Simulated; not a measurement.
**V_La in LiLaO2 (P2_1/c), charge +1**

Wanted: the geometry of V_La at charge +1 in LiLaO2 (P2_1/c), and the states that it brings. We take a cell of 64 host atoms with 1 La taken out.

Calculated with an electronic-structure code; plane-wave PAW DFT, PBEsol and r2SCAN; relaxation and single points of a defect supercell at fixed charge in a uniform background.

### 1. Set-up

The cell holds 63 atoms: 16 Li, 15 La and 32 O. Cell: a = 10.981 Å, b = 9.563 Å, c = 10.981 Å, α = 111.2°, β = 111.8°, γ = 111.1°. It derives from LiLaO2 (space group P2_1/c). Nearest the centre at fractional (0.313, 0.498, 0.614): O60 at 2.41 Å, O48 at 2.45 Å, O45 at 2.46 Å, O33 at 2.48 Å, O56 at 2.50 Å, O39 at 2.53 Å, O40 at 2.54 Å, Li7 at 2.75 Å. The cell carries charge +1.

The host's dielectric constants go in as inputs: (4.50, 4.58, 4.51) for the electrons alone, principal values (19.87, 20.07, 24.42) with the ions, from a response run on this crystal (DFPT, PBEsol) at that run's own cell.

The cell's shortest repeat is 9.6 Å.

### 2. Geometry, PBEsol

Each atom starts 0.05 Å or so off its site in a random direction. Forces are taken at one point at (¼, ¼, ¼). The cell holds 1 electron fewer than the neutral one, with a uniform background that keeps it neutral on the whole.

Input file qp1.relax/input.yaml:

```yaml
crystal:
  lattice:
    - [-7.10172383, 6.15869257, 5.67639954]
    - [4.55785073, -6.15869257, 5.72242795]
    - [7.10172383, 6.15869257, -5.67639954]
  atoms:
    - { symbol: Li, position: [0.33570452, 0.3238903, 0.34722589] }
    - { symbol: Li, position: [0.33570452, 0.8238903, 0.84722589] }
    - { symbol: Li, position: [0.83570452, 0.3238903, 0.84722589] }
    - { symbol: Li, position: [0.83570452, 0.8238903, 0.34722589] }
    - { symbol: Li, position: [0.02333559, 0.4261097, 0.26181421] }
    - { symbol: Li, position: [0.02333559, 0.9261097, 0.76181421] }
    - { symbol: Li, position: [0.52333559, 0.4261097, 0.76181421] }
    - { symbol: Li, position: [0.52333559, 0.9261097, 0.26181421] }
    - { symbol: Li, position: [0.16429548, 0.1761097, 0.65277411] }
    - { symbol: Li, position: [0.16429548, 0.6761097, 0.15277411] }
    - { symbol: Li, position: [0.66429548, 0.1761097, 0.15277411] }
    - { symbol: Li, position: [0.66429548, 0.6761097, 0.65277411] }
    - { symbol: Li, position: [0.47666441, 0.0738903, 0.73818579] }
    - { symbol: Li, position: [0.47666441, 0.5738903, 0.23818579] }
    - { symbol: Li, position: [0.97666441, 0.0738903, 0.23818579] }
    - { symbol: Li, position: [0.97666441, 0.5738903, 0.73818579] }
    - { symbol: La, position: [0.31346854, 0.49787746, 0.61403179] }
    - { symbol: La, position: [0.31346854, 0.99787746, 0.11403179] }
    - { symbol: La, position: [0.81346854, 0.49787746, 0.11403179] }
    - { symbol: La, position: [0.81346854, 0.99787746, 0.61403179] }
    - { symbol: La, position: [0.11615433, 0.25212254, 0.06559107] }
    - { symbol: La, position: [0.11615433, 0.75212254, 0.56559107] }
    - { symbol: La, position: [0.61615433, 0.25212254, 0.56559107] }
    - { symbol: La, position: [0.61615433, 0.75212254, 0.06559107] }
    - { symbol: La, position: [0.18653146, 0.00212254, 0.38596821] }
    - { symbol: La, position: [0.18653146, 0.50212254, 0.88596821] }
    - { symbol: La, position: [0.68653146, 0.00212254, 0.88596821] }
    - { symbol: La, position: [0.68653146, 0.50212254, 0.38596821] }
    - { symbol: La, position: [0.38384567, 0.24787746, 0.93440893] }
    - { symbol: La, position: [0.38384567, 0.74787746, 0.43440893] }
    - { symbol: La, position: [0.88384567, 0.24787746, 0.43440893] }
    - { symbol: La, position: [0.88384567, 0.74787746, 0.93440893] }
    - { symbol: O, position: [0.12729314, 0.05250471, 0.16469353] }
    - { symbol: O, position: [0.12729314, 0.55250471, 0.66469353] }
    - { symbol: O, position: [0.62729314, 0.05250471, 0.66469353] }
    - { symbol: O, position: [0.62729314, 0.55250471, 0.16469353] }
    - { symbol: O, position: [0.11218881, 0.19749529, 0.82478842] }
    - { symbol: O, position: [0.11218881, 0.69749529, 0.32478842] }
    - { symbol: O, position: [0.61218881, 0.19749529, 0.32478842] }
    - { symbol: O, position: [0.61218881, 0.69749529, 0.82478842] }
    - { symbol: O, position: [0.37270686, 0.44749529, 0.83530647] }
    - { symbol: O, position: [0.37270686, 0.94749529, 0.33530647] }
    - { symbol: O, position: [0.87270686, 0.44749529, 0.33530647] }
    - { symbol: O, position: [0.87270686, 0.94749529, 0.83530647] }
    - { symbol: O, position: [0.38781119, 0.30250471, 0.17521158] }
    - { symbol: O, position: [0.38781119, 0.80250471, 0.67521158] }
    - { symbol: O, position: [0.88781119, 0.30250471, 0.67521158] }
    - { symbol: O, position: [0.88781119, 0.80250471, 0.17521158] }
    - { symbol: O, position: [0.08328271, 0.18499896, 0.47130777] }
    - { symbol: O, position: [0.08328271, 0.68499896, 0.97130777] }
    - { symbol: O, position: [0.58328271, 0.18499896, 0.97130777] }
    - { symbol: O, position: [0.58328271, 0.68499896, 0.47130777] }
    - { symbol: O, position: [0.28630881, 0.06500104, 0.64828375] }
    - { symbol: O, position: [0.28630881, 0.56500104, 0.14828375] }
    - { symbol: O, position: [0.78630881, 0.06500104, 0.14828375] }
    - { symbol: O, position: [0.78630881, 0.56500104, 0.64828375] }
    - { symbol: O, position: [0.41671729, 0.31500104, 0.52869223] }
    - { symbol: O, position: [0.41671729, 0.81500104, 0.02869223] }
    - { symbol: O, position: [0.91671729, 0.31500104, 0.02869223] }
    - { symbol: O, position: [0.91671729, 0.81500104, 0.52869223] }
    - { symbol: O, position: [0.21369119, 0.43499896, 0.35171625] }
    - { symbol: O, position: [0.21369119, 0.93499896, 0.85171625] }
    - { symbol: O, position: [0.71369119, 0.43499896, 0.85171625] }
    - { symbol: O, position: [0.71369119, 0.93499896, 0.35171625] }
  supercell: [1, 1, 1]
  defects: [{ vacancy: 16 }]
total_charge: 1
basis:
  ecutwfc: 420
  xc_grid: 2
hamiltonian:
  xc: pbesol
kpoints:
  mp_grid: { grid: [1, 1, 1], shift: [0.25, 0.25, 0.25] }
scf:
  occupations: { method: fixed }
  max_iter: 80
output:
  forces: true
  charged_corrections:
    epsilon: [4.5, 4.58, 4.51]
    static_epsilon: [[20.94, 0.0, 1.74], [0.0, 19.87, 0.0], [1.74, 0.0, 23.55]]
relax:
  f_tol: 0.02
  max_steps: 80
  random_displacement: { amplitude: 0.05, seed: 2576 }
checkpoint:
  write: "../qp1.relax.run"
  compress: false
  write_wavefunctions: true
  write_every: 100000
```

Started as:

```
> dft run input.yaml --threads 4 --pin off --max-ram 14131MiB --backend cpu --events-out ev --progress --plain --runs-dir out
```

Numbers of over 12 decimals in the logs are rounded to 6 here.

What it wrote:

```text
[... repeated set-up lines and file paths are left out, and long positions are rounded to six places ...]
Engine: dft, aarch64-unknown-linux-gnu
Pseudopotentials: kind: paw
Pseudopotential: Li, paw, valence charge 3, recommended cutoff 420 eV (normal), Li.paw
Pseudopotential: La, paw, valence charge 11, recommended cutoff 420 eV (normal), La.paw
Pseudopotential: O, paw, valence charge 6, recommended cutoff 420 eV (normal), O.paw
Functional definition: PBEsol
  exchange = pbesol_x
  correlation = pbesol_c
Crystal: 63 atoms, lattice volume = 819.245 Å³
Basis set: ecut = 420 eV, 16015 PW (Γ), exchange–correlation on 150×128×150 points (8 copies of the dense FFT grid, shifted against one another)
Bands: 265, of which v1, the nominal top of the filled ones, is band 202 counted from 1 (201 counted from 0)
Symmetry: 1 space group operations
k-points: 1
Non-local potential: Li, projectors of the file, l = 0: 3, l = 1: 2, l = 2: 1
Non-local potential: La, projectors of the file, l = 0: 3, l = 1: 2, l = 2: 2, l = 3: 3
Non-local potential: O, projectors of the file, l = 0: 2, l = 1: 2, l = 2: 1
PAW form: soft (Blöchl's): semilocal exchange-correlation on the pseudo side does not see the compensation charge
PAW frozen core: La, regenerated for the run's functional, and the local potential with it (the file was generated under x = pbe(κ = 0.804, μ = 0.219515), c = pbe(β = 0.066725))
PAW frozen core: O, regenerated for the run's functional, and the local potential with it (the file was generated under x = pbe(κ = 0.804, μ = 0.219515), c = pbe(β = 0.066725))
PAW one-centre angular grid: Li, 110 points (default); XC on 64 Gauss nodes
PAW one-centre angular grid: La, 590 points (default); XC on 64 Gauss nodes
PAW one-centre angular grid: O, 110 points (default); XC on 64 Gauss nodes
Initial density: superposition of atomic densities (neutral atoms scaled as one to the charged cell's electrons: chi_scale 0, normalization atom), corrected by the library's trained network
Initial wavefunctions: pseudopotential atomic-orbital guess
Functional: x = pbesol(κ = 0.804, μ = 0.123457), c = pbesol(β = 0.046)
SCF iter   1: F=—  HF=-113710.589573 eV  |F-HF|=—  |Δ(HF+E_count)|=         —  Δρ=3.27e-2  dr2=1.39e1  ethr=1.77e-3  ⟨swp⟩=4.0  Hψ=789  notcnv=0  defer=61
preconditioner: auto → Resta (q_TF=auto, 2.425 Å⁻¹)  ε∞=5.1  [insulator: Δε(μ)=0.108 eV  Ē_g=11.884 eV  n_scr=190 (ndim 8)  ℏωp=24.0 eV  f_vac=0.013  ε∞_Penn≈5.1]
SCF iter   2: F=—  HF=-113711.455581 eV  |F-HF|=—  |Δ(HF+E_count)|=   8.66e-1  Δρ=4.92e-2  dr2=2.76e1  ethr=1.77e-3  ⟨swp⟩=3.0  Hψ=542  notcnv=0  defer=61
SCF iter   3: F=—  HF=-113709.990972 eV  |F-HF|=—  |Δ(HF+E_count)|=    1.46e0  Δρ=3.68e-2  dr2=1.64e1  ethr=1.77e-3  ⟨swp⟩=2.0  Hψ=362  notcnv=0  defer=61
SCF iter   4: F=—  HF=-113709.299772 eV  |F-HF|=—  |Δ(HF+E_count)|=   6.91e-1  Δρ=2.85e-2  dr2=1.12e1  ethr=1.77e-3  ⟨swp⟩=2.0  Hψ=222  notcnv=0  defer=61
SCF iter   5: F=—  HF=-113709.041518 eV  |F-HF|=—  |Δ(HF+E_count)|=   2.58e-1  Δρ=1.95e-2  dr2=4.42e0  ethr=1.77e-3  ⟨swp⟩=2.0  Hψ=212  notcnv=0  defer=55
SCF iter   6: F=—  HF=-113708.951205 eV  |F-HF|=—  |Δ(HF+E_count)|=   9.03e-2  Δρ=1.64e-2  dr2=3.12e0  ethr=1.09e-3  ⟨swp⟩=2.0  Hψ=211  notcnv=0  defer=55
SCF iter   7: F=—  HF=-113708.908170 eV  |F-HF|=—  |Δ(HF+E_count)|=   4.30e-2  Δρ=1.71e-2  dr2=3.36e0  ethr=7.72e-4  ⟨swp⟩=2.0  Hψ=275  notcnv=0  defer=56
SCF iter   8: F=—  HF=-113708.914594 eV  |F-HF|=—  |Δ(HF+E_count)|=   6.42e-3  Δρ=1.99e-2  dr2=5.09e0  ethr=7.72e-4  ⟨swp⟩=2.0  Hψ=212  notcnv=0  defer=55
SCF iter   9: F=—  HF=-113708.860627 eV  |F-HF|=—  |Δ(HF+E_count)|=   5.40e-2  Δρ=1.15e-2  dr2=1.62e0  ethr=7.72e-4  ⟨swp⟩=1.0  Hψ=210  notcnv=0  defer=55
[...]
SCF iter  74: F=—  HF=-113708.806776 eV  |F-HF|=—  |Δ(HF+E_count)|=   1.67e-3  Δρ=8.97e-3  dr2=8.78e-1  ethr=3.45e-5  ⟨swp⟩=1.0  Hψ=210  notcnv=0  defer=55
SCF iter  75: F=—  HF=-113708.805745 eV  |F-HF|=—  |Δ(HF+E_count)|=   1.03e-3  Δρ=7.06e-3  dr2=5.34e-1  ethr=3.45e-5  ⟨swp⟩=1.0  Hψ=210  notcnv=0  defer=55
SCF iter  76: F=—  HF=-113708.805829 eV  |F-HF|=—  |Δ(HF+E_count)|=   8.40e-5  Δρ=4.36e-3  dr2=1.92e-1  ethr=3.45e-5  ⟨swp⟩=1.0  Hψ=210  notcnv=0  defer=55
SCF iter  77: F=—  HF=-113708.805724 eV  |F-HF|=—  |Δ(HF+E_count)|=   1.05e-4  Δρ=5.93e-3  dr2=3.61e-1  ethr=3.45e-5  ⟨swp⟩=1.0  Hψ=210  notcnv=0  defer=55
SCF iter  78: F=—  HF=-113708.805602 eV  |F-HF|=—  |Δ(HF+E_count)|=   1.21e-4  Δρ=9.15e-3  dr2=9.17e-1  ethr=3.45e-5  ⟨swp⟩=1.0  Hψ=479  notcnv=0  recentre
SCF iter  79: F=—  HF=-113708.805896 eV  |F-HF|=—  |Δ(HF+E_count)|=   2.94e-4  Δρ=9.56e-3  dr2=9.97e-1  ethr=3.45e-5  ⟨swp⟩=1.0  Hψ=479  notcnv=0
SCF iter  80: F=—  HF=-113708.805621 eV  |F-HF|=—  |Δ(HF+E_count)|=   2.75e-4  Δρ=6.52e-3  dr2=4.65e-1  ethr=3.45e-5  ⟨swp⟩=1.0  Hψ=479  notcnv=0
Error: did not converge after 80 iterations: dr2 = 4.65e-1 (threshold 1.00e-5), under the density mixer `msr1`, which `scf.mixing.algorithm: auto` chose by the deck's other keys (type `scf.mixing.algorithm: msr1` to keep it); [...]
```

Elapsed: 44 s, on 4 threads of Arm Neoverse V1, shared host; peak memory 1.4 GiB.

Residual by cycle:

cycle, log10 residual and a bar from the least value:
```
        1        1.1 ##############################
        8        0.7 #######################
       15        0.0 ############
       23       -0.4 #####
       30        0.1 ##############
       37       -0.1 ###########
       44       -0.7 
       51        0.1 ##############
       58       -0.3 ########
       66       -0.7 #
       73        0.2 ###############
       80       -0.3 #######
```

No converged result was reached; the numbers in the log don't describe the system.

After 80 cycles the residual stands at 0.47, against 1.5 at cycle 41 and a least value of 0.14. The cap of 80 cycles in the input ended the loop.

The program's message: “Error: did not converge after 80 iterations: dr2 = 4.65e-1 (threshold 1.00e-5), under the density mixer `msr1`, which `scf.mixing.algorithm: auto` chose by the deck's other keys (type `scf.mixing.algo …”

[end of part 1 of 3]

[Logs are printed without paths, hosts, clocks, repeated set-up lines and the standing remarks that a program may print on its own settings, such as how far it seeks lower states.]

[Hosts, paths, dates, database ids (printed as entryN), source tags and the programs' standing remarks are cut or masked in the printed files.]

[A defect's name tells the site on which it was built; relaxed atoms can leave that site.]

[For some hosts the program warned that the k-mesh of the response run may be too coarse for force constants and the static dielectric constant; such warnings are not shown here.]
